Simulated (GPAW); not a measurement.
# CuO (Tenorite): convergence and level of theory in optics

How far do the settings move the optical read-outs of CuO (Tenorite)?

Main program and level: GPAW 26.7.0; DFT, LDA, plane-wave PAW (GPAW data sets), scalar-relativistic, RPA, optical limit.

### 1. The structure

The structure is monoclinic, space group C2/c (No. 15). The conventional cell has a = 4.684 Å, b = 3.423 Å, c = 5.129 Å, α = 90.00°, β = 99.54°, γ = 90.00°. Nearest to Cu lie 4 O at 1.95 to 1.96 Å. Nearest to O lie 4 Cu at 1.95 to 1.96 Å. Farther neighbours and most contacts between anions are not listed.

Coordinates:

```cif
data_structure
_symmetry_space_group_name_H-M 'P 1'
_symmetry_Int_Tables_number 1
_cell_length_a 2.9005
_cell_length_b 2.9005
_cell_length_c 5.1288
_cell_angle_alpha 97.690
_cell_angle_beta 97.690
_cell_angle_gamma 72.315
_cell_volume 40.54
loop_
_atom_site_label
_atom_site_type_symbol
_atom_site_fract_x
_atom_site_fract_y
_atom_site_fract_z
_atom_site_occupancy
Cu1 Cu 0.50000 0.00000 0.50000 1
Cu2 Cu 0.00000 0.50000 0.00000 1
O3 O 0.41840 0.58160 0.75000 1
O4 O 0.58160 0.41840 0.25000 1
```

### 2. Ground state

First the ground state: is it a metal or has it a gap?

This step: DFT, LDA, plane-wave PAW (GPAW data sets), scalar-relativistic, ground state (GPAW 26.7.0).

gs.py

```python
from ase import Atoms
from ase.dft.bandgap import bandgap
from gpaw import GPAW, PW, FermiDirac

atoms = Atoms(['Cu', 'Cu', 'O', 'O'],
              cell=[[2.341850000000, -1.711300000000, 0.000000000000],
                    [2.341850000000, 1.711300000000, 0.000000000000],
                    [-0.850027426800, 0.000000000000, 5.057869394700]],
              scaled_positions=[[0.500000000000, 0.000000000000, 0.500000000000],
                                [0.000000000000, 0.500000000000, 0.000000000000],
                                [0.418400000000, 0.581600000000, 0.750000000000],
                                [0.581600000000, 0.418400000000, 0.250000000000]],
              pbc=[True, True, True])
atoms.calc = GPAW(mode=PW(500), xc='LDA', kpts={'size': (8, 8, 5), 'gamma': True},
                  occupations=FermiDirac(0.05), maxiter=150, txt='gs.txt')
print('energy (eV)', atoms.get_potential_energy())
print('Fermi level (eV)', atoms.calc.get_fermi_level())
print('valence electrons', atoms.calc.get_number_of_electrons())
print('gap (eV)', bandgap(atoms.calc, output=None)[0])
print('direct gap (eV)', bandgap(atoms.calc, direct=True, output=None)[0])
atoms.calc.write('gs.gpw')
```

Launch:

```sh
$ OMP_NUM_THREADS=1 python gs.py
```

Numbers of over 12 decimals in the logs are rounded to 6 here.

The program printed:

```text
__  _  _
 | _ |_)|_||  |
 |__||  | ||/\| - 26.7.0

Versions:
  Python: 3.12.14
  ASE:    3.29.0
  Numpy:  2.5.5
  Scipy:  1.18.1
  Libxc:  7.0.0

Input parameters:
  mode=PW(ecut=500.0),
  kpts=MonkhorstPack(size=(8, 8, 5), gamma=True),
  maxiter=150,
  occupations=Occupations(name='fermi-dirac', width=0.05, fixmagmom=False),
  xc=XC(name='LDA')

Diagonalizing LCAO Hamiltonian
Converting LCAO to pw mode

          O

[...]
| band index |      eig [eV] | occ [0-2] |
|          0 |       -13.618 |     2.000 |
|        ... |               |           |
|          8 |         3.014 |     2.000 |
|          9 |         3.099 |     2.000 |
[...]
|         23 |        22.410 |     0.000 |
|         24 |        22.688 |     0.000 |

No gap
No difference between direct/indirect transitions

--- standard output ---
energy (eV) -22.532362
Fermi level (eV) 6.082129
valence electrons 34.0
gap (eV) 0.0
direct gap (eV) 0.0
[key lines of the parts left out:]
Converged in 10 steps
Free energy:     -22.541088
dipole moment: (-8.363740, 0.000000, -11.034512)  # |e|*Ang
```

Run time: 56 s. Hardware: 1 thread of Arm Neoverse V2, shared host; peak memory 0.24 GiB.

This run has no spin polarisation, although Cu can carry a moment.

Read-outs, printed or worked out from the files:

* energy: -22.53 eV
* Fermi energy: 6.082 eV
* electrons: 34

There are states at the Fermi level within the smearing, so the occupations stay smeared and the carriers get a Drude term.

### 3. Bands for the response

At the fixed density, many empty bands are solved on the mesh of the response, since the spectrum sums over them.

This step: DFT, LDA, plane-wave PAW (GPAW data sets), scalar-relativistic, bands at fixed density (GPAW 26.7.0).

nscf.py

```python
from ase.dft.bandgap import bandgap
from gpaw import GPAW, FermiDirac

calc = GPAW('gs.gpw').fixed_density(kpts={'size': (14, 14, 8), 'gamma': True}, nbands=45, convergence={'bands': 39},
                                    occupations=FermiDirac(0.05), txt='nscf.txt')
print('gap (eV)', bandgap(calc, output=None)[0])
print('direct gap (eV)', bandgap(calc, direct=True, output=None)[0])
print('top band over the Fermi level (eV)', min(calc.get_eigenvalues(kpt=k)[38] for k in range(len(calc.get_ibz_k_points()))) - calc.get_fermi_level())
calc.write('full.gpw', mode='all')
```

Launch:

```sh
$ OMP_NUM_THREADS=1 python nscf.py
```

The program printed:

```text
Diagonalizing LCAO Hamiltonian
Converting LCAO to pw mode
convergence criteria:
- Maximum integral of absolute [eigenst]ate change: 4e-08 eV^2 / valence electron
maximum number of iterations: 150

SCF iterations
|iter     |      energy | eigst |  dens |
|iter:   1||             | +3.13 |       |
|iter:   2||             | +1.79 |       |
|iter:   3||             | +0.93 |       |
[...]
|iter:  12||             | -6.20 |       |
|iter:  13||             | -6.84 |       |
|iter:  14||             | -7.45c|       |
SCF steps: 14
  __  _  _
 | _ |_)|_||  |
 |__||  | ||/\| - 26.7.0

Versions:
  Python: 3.12.14
  ASE:    3.29.0
  Numpy:  2.5.5
  Scipy:  1.18.1
  Libxc:  7.0.0

Input parameters:
  mode=PW(ecut=500.0),
  convergence={'bands': 39},
  gpts=array([15, 15, 27]),
  kpts=MonkhorstPack(size=(14, 14, 8), gamma=True),
  maxiter=150,
  nbands=45,
  occupations=Occupations(name='fermi-dirac', width=0.05, fixmagmom=False),
  parallel={},
  xc=XC(name='LDA')

--- standard output ---
gap (eV) 0.0
direct gap (eV) 0.0
top band over the Fermi level (eV) 30.206557
```

The job ended after 11 min (1 thread; peak memory 0.97 GiB).

### 4. Dielectric function, RPA

Transitions between filled and empty bands, summed over the zone, give the optical response, so mesh, band count and broadening shape it.

The induced potential is part of this response.

This step: DFT, LDA, plane-wave PAW (GPAW data sets), scalar-relativistic, RPA, optical limit (GPAW 26.7.0).

df.py

```python
from gpaw.response.df import DielectricFunction

df = DielectricFunction('full.gpw', frequencies={'type': 'nonlinear', 'domega0': 0.03, 'omega2': 8},
                        ecut=50,
                        eta=0.1,
                        nbands=39,
                        rate=0.2,
                        txt='df.txt')
for direction in ['x', 'y', 'z']:
    df.get_dielectric_function(xc='RPA', direction=direction, filename=f'df_{direction}.csv')
```

Launch:

```sh
$ OMP_NUM_THREADS=1 python df.py
```

The program printed:

```text
Using integrator: PointIntegrator
NonLinearFrequencyDescriptor(from 0.000 to 56.600 eV, 481 points)
Nonperiodic BCs:  [False False False]
Using integrator: PointIntegrator
NonLinearFrequencyDescriptor(from 0.000 to 56.600 eV, 481 points)
Nonperiodic BCs:  [False False False]
Using integrator: PointIntegrator

Calculating chi0 body with:
    Ground state adapter containing:
    Number of spins: 1
    Number of kpoints: 1568
    Number of irreducible kpoints: 788
    Number of completely occupied states: 16
    Number of partially occupied states: 18

[...]
Integral kind: spectral function wings

Calculating drude chi0 with:
    Number of frequency points:481
    Plasma frequency decay rate: 0.2 eV

    Ground state adapter containing:
    Number of spins: 1
    Number of kpoints: 1568
    Number of irreducible kpoints: 788
    Number of completely occupied states: 16
    Number of partially occupied states: 18

Symmetries of q_c:
    Direct symmetries (Uq -> q): 2
    Indirect symmetries (TUq -> q): 0
In total 2 allowed symmetries.

788 groups of equivalent kpoints. 49.744898% reduction.

Integral kind: intraband
Plasma frequency:
[[4.17+0.j   0.  -0.02j 0.  -3.32j]
 [0.  -0.02j 2.3 +0.j   0.01+0.j  ]
 [0.  -3.32j 0.01+0.j   4.54+0.j  ]]
```

It took 89 s on 1 thread; peak memory 0.33 GiB.

The Im ε has structure finer than the step of the table below, so its rows give means over 0.5 eV, whole bins alone (the curve runs from 0.619 to 15.0 eV). Peaks (eV: height): E ∥ x 1.80: 7.82, 6.66: 4.49; E ∥ y 1.84: 6.53, 6.39: 5.58, 11.03: 2.76; E ∥ z 1.88: 15.0, 4.47: 4.12, 10.81: 3.37.

Sum at mesh points, not converged in k. The Im ε by photon energy; means over each step:

| photon energy (eV) | E ∥ x | E ∥ y | E ∥ z |
| --- | --- | --- | --- |
| 1.0 | 19.7 | 10.4 | 15.8 |
| 1.5 | 7.16 | 4.76 | 10.8 |
| 2.0 | 7.19 | 6.07 | 13.6 |
| 2.5 | 4.46 | 4.32 | 8.07 |
| 3.0 | 2.37 | 3.01 | 5.19 |
| 3.5 | 1.21 | 1.28 | 2.49 |
| 4.0 | 1.32 | 1.65 | 2.28 |
| 4.5 | 2.23 | 3.82 | 3.88 |
| 5.0 | 3.66 | 4.70 | 3.36 |
| 5.5 | 3.99 | 4.70 | 3.07 |
| 6.0 | 4.34 | 5.09 | 3.10 |
| 6.5 | 4.40 | 5.47 | 3.71 |
| 7.0 | 3.95 | 3.69 | 3.60 |
| 7.5 | 3.04 | 3.08 | 2.74 |
| 8.0 | 2.64 | 2.57 | 2.33 |
| 8.5 | 2.30 | 1.95 | 1.49 |
| 9.0 | 1.97 | 1.57 | 1.13 |
| 9.5 | 1.62 | 1.85 | 1.46 |
| 10.0 | 1.62 | 2.16 | 1.85 |
| 10.5 | 1.73 | 2.44 | 2.68 |
| 11.0 | 2.08 | 2.68 | 3.15 |
| 11.5 | 2.11 | 2.48 | 2.83 |
| 12.0 | 2.11 | 2.20 | 2.51 |
| 12.5 | 1.98 | 1.82 | 1.98 |
| 13.0 | 2.12 | 1.78 | 1.68 |
| 13.5 | 2.16 | 1.64 | 1.58 |
| 14.0 | 2.24 | 1.59 | 1.52 |
| 14.5 | 2.20 | 1.66 | 1.58 |

### 5. ALDA kernel

ALDA on top of RPA lets exchange and correlation respond too.

This step: DFT, LDA, plane-wave PAW (GPAW data sets), scalar-relativistic, linear-response TDDFT with the ALDA kernel, optical limit (GPAW 26.7.0).

df.py, as its differences from that of step 4:

```diff
@@ -8,3 +8,3 @@
                         txt='df.txt')
-for direction in ['x', 'y', 'z']:
-    df.get_dielectric_function(xc='RPA', direction=direction, filename=f'df_{direction}.csv')
+for direction in ['x']:
+    df.get_dielectric_function(xc='ALDA', direction=direction, filename=f'df_{direction}.csv')
```

Launch:

```sh
$ OMP_NUM_THREADS=1 python df.py
```

The program printed:

```text
Using integrator: PointIntegrator
NonLinearFrequencyDescriptor(from 0.000 to 56.600 eV, 481 points)
Nonperiodic BCs:  [False False False]
Using integrator: PointIntegrator
NonLinearFrequencyDescriptor(from 0.000 to 56.600 eV, 481 points)
Nonperiodic BCs:  [False False False]
Using integrator: PointIntegrator

Calculating chi0 body with:
    Ground state adapter containing:
    Number of spins: 1
    Number of kpoints: 1568
    Number of irreducible kpoints: 788
    Number of completely occupied states: 16
    Number of partially occupied states: 18

[...]
Integral kind: spectral function wings

Calculating drude chi0 with:
    Number of frequency points:481
    Plasma frequency decay rate: 0.2 eV

    Ground state adapter containing:
    Number of spins: 1
    Number of kpoints: 1568
    Number of irreducible kpoints: 788
    Number of completely occupied states: 16
    Number of partially occupied states: 18

Symmetries of q_c:
    Direct symmetries (Uq -> q): 2
    Indirect symmetries (TUq -> q): 0
In total 2 allowed symmetries.

788 groups of equivalent kpoints. 49.744898% reduction.

Integral kind: intraband
Plasma frequency:
[[4.17+0.j   0.  -0.02j 0.  -3.32j]
 [0.  -0.02j 2.3 +0.j   0.01+0.j  ]
 [0.  -3.32j 0.01+0.j   4.54+0.j  ]]
```

The job ended after 87 s (1 thread; peak memory 0.53 GiB).

The Im ε has structure finer than the step of the table below, so its rows give means over 0.5 eV, whole bins alone (the curve runs from 0.619 to 15.0 eV). Peaks (eV: height): base run 1.80: 7.82, 6.66: 4.49; ALDA kernel 1.80: 7.87, 6.66: 4.58.

The runs together. Im ε against photon energy; means over each step:

| photon energy (eV) | base run | ALDA kernel |
| --- | --- | --- |
| 1.0 | 19.7 | 19.7 |
| 1.5 | 7.16 | 7.18 |
| 2.0 | 7.19 | 7.23 |
| 2.5 | 4.46 | 4.46 |
| 3.0 | 2.37 | 2.37 |
| 3.5 | 1.21 | 1.22 |
| 4.0 | 1.32 | 1.34 |
| 4.5 | 2.23 | 2.27 |
| 5.0 | 3.66 | 3.73 |
| 5.5 | 3.99 | 4.06 |
| 6.0 | 4.34 | 4.43 |
| 6.5 | 4.40 | 4.52 |
| 7.0 | 3.95 | 3.94 |
| 7.5 | 3.04 | 3.01 |
| 8.0 | 2.64 | 2.62 |
| 8.5 | 2.30 | 2.29 |
| 9.0 | 1.97 | 1.97 |
| 9.5 | 1.62 | 1.63 |
| 10.0 | 1.62 | 1.64 |
| 10.5 | 1.73 | 1.76 |
| 11.0 | 2.08 | 2.15 |
| 11.5 | 2.11 | 2.18 |
| 12.0 | 2.11 | 2.17 |
| 12.5 | 1.98 | 2.05 |
| 13.0 | 2.12 | 2.20 |
| 13.5 | 2.16 | 2.23 |
| 14.0 | 2.24 | 2.31 |
| 14.5 | 2.20 | 2.26 |

### 6. Fewer bands

The geometry of step 4 again, with the band count changed.

How many empty bands does the window need?

This step: DFT, LDA, plane-wave PAW (GPAW data sets), scalar-relativistic, RPA, optical limit (GPAW 26.7.0).

df.py

```python
from gpaw.response.df import DielectricFunction

df = DielectricFunction('full.gpw', frequencies={'type': 'nonlinear', 'domega0': 0.03, 'omega2': 8},
                        ecut=50,
                        eta=0.1,
                        nbands=24,
                        rate=0.2,
                        txt='df.txt')
for direction in ['x']:
    df.get_dielectric_function(xc='RPA', direction=direction, filename=f'df_{direction}.csv')
```

Launch:

```sh
$ OMP_NUM_THREADS=1 python df.py
```

The program printed:

```text
Using integrator: PointIntegrator
NonLinearFrequencyDescriptor(from 0.000 to 36.247 eV, 421 points)
Nonperiodic BCs:  [False False False]
Using integrator: PointIntegrator
NonLinearFrequencyDescriptor(from 0.000 to 36.247 eV, 421 points)
Nonperiodic BCs:  [False False False]
Using integrator: PointIntegrator

Calculating chi0 body with:
    Ground state adapter containing:
    Number of spins: 1
    Number of kpoints: 1568
    Number of irreducible kpoints: 788
    Number of completely occupied states: 16
    Number of partially occupied states: 18

[...]
Integral kind: spectral function wings

Calculating drude chi0 with:
    Number of frequency points:421
    Plasma frequency decay rate: 0.2 eV

    Ground state adapter containing:
    Number of spins: 1
    Number of kpoints: 1568
    Number of irreducible kpoints: 788
    Number of completely occupied states: 16
    Number of partially occupied states: 18

Symmetries of q_c:
    Direct symmetries (Uq -> q): 2
    Indirect symmetries (TUq -> q): 0
In total 2 allowed symmetries.

788 groups of equivalent kpoints. 49.744898% reduction.

Integral kind: intraband
Plasma frequency:
[[4.17+0.j   0.  -0.02j 0.  -3.32j]
 [0.  -0.02j 2.3 +0.j   0.01+0.j  ]
 [0.  -3.32j 0.01+0.j   4.54+0.j  ]]
```

Elapsed: 48 s, on 1 thread; peak memory 0.33 GiB.

Read-outs, printed or worked out from the files:

```
centre of weight of the strongest loss peak in the window : 3.400 eV
```

The runs together. Im ε against photon energy; read off at these points:

| photon energy (eV) | base run | fewer bands |
| --- | --- | --- |
| 1.00 | 18.5 | 18.6 |
| 1.50 | 6.73 | 6.75 |
| 1.80 | 7.81 | 7.82 |
| 2.00 | 7.51 | 7.52 |
| 2.50 | 4.38 | 4.38 |
| 3.00 | 2.30 | 2.30 |
| 3.50 | 1.23 | 1.23 |
| 4.00 | 1.23 | 1.24 |
| 4.50 | 2.22 | 2.21 |
| 5.00 | 3.76 | 3.76 |
| 5.50 | 3.98 | 3.99 |
| 6.00 | 4.39 | 4.40 |
| 6.50 | 4.34 | 4.37 |
| 6.66 | 4.49 | 4.54 |
| 6.71 | 4.48 | 4.54 |
| 7.00 | 3.92 | 3.98 |
| 7.50 | 2.94 | 2.98 |
| 8.00 | 2.65 | 2.69 |
| 8.50 | 2.29 | 2.31 |
| 9.00 | 1.92 | 1.94 |
| 9.50 | 1.60 | 1.61 |
| 10.00 | 1.62 | 1.63 |
| 10.50 | 1.71 | 1.73 |
| 11.00 | 2.15 | 2.18 |
| 11.50 | 2.12 | 2.17 |
| 12.00 | 2.09 | - |
| 12.50 | 1.95 | - |
| 13.00 | 2.11 | - |
| 13.50 | 2.15 | - |
| 14.00 | 2.25 | - |
| 14.50 | 2.15 | - |

The most distinct maxima of the Im ε (base run) lie at 1.80 and 6.66 eV, the highest at 1.80 eV. 

### 7. Results

**Reading.** The carriers' damping of 0.2 eV is typed, not computed; it shapes the response at the lowest energies. The run has no spin polarisation; magnetic order or correlation, untested here, could change the spectrum. In this version of GPAW the matrix elements of the optical limit are incomplete, which can lower ε − 1 by up to a tenth where first-row anions or d states rule, and shift it by more in d metals. GPAW's carrier term has the form −ωp²/(ω + i·rate)², which damps like twice the rate and fails at low energy, so the curves leave the lowest energies out. In the base run the sum runs over mesh points 0.16 Å⁻¹ apart with no interpolation, so peaks are partly noise of the mesh, and the Drude plasma energy, a sum over the Fermi surface, isn't converged.

[Machine, clock and banner lines and Python warnings are left out of the logs.]

[Logs are printed without paths, hosts, clocks, repeated set-up lines and the standing remarks that a program may print on its own settings, such as how far it seeks lower states.]

[Hosts, paths, dates, database ids (printed as entryN), source tags and the programs' standing remarks are cut or masked in the printed files.]
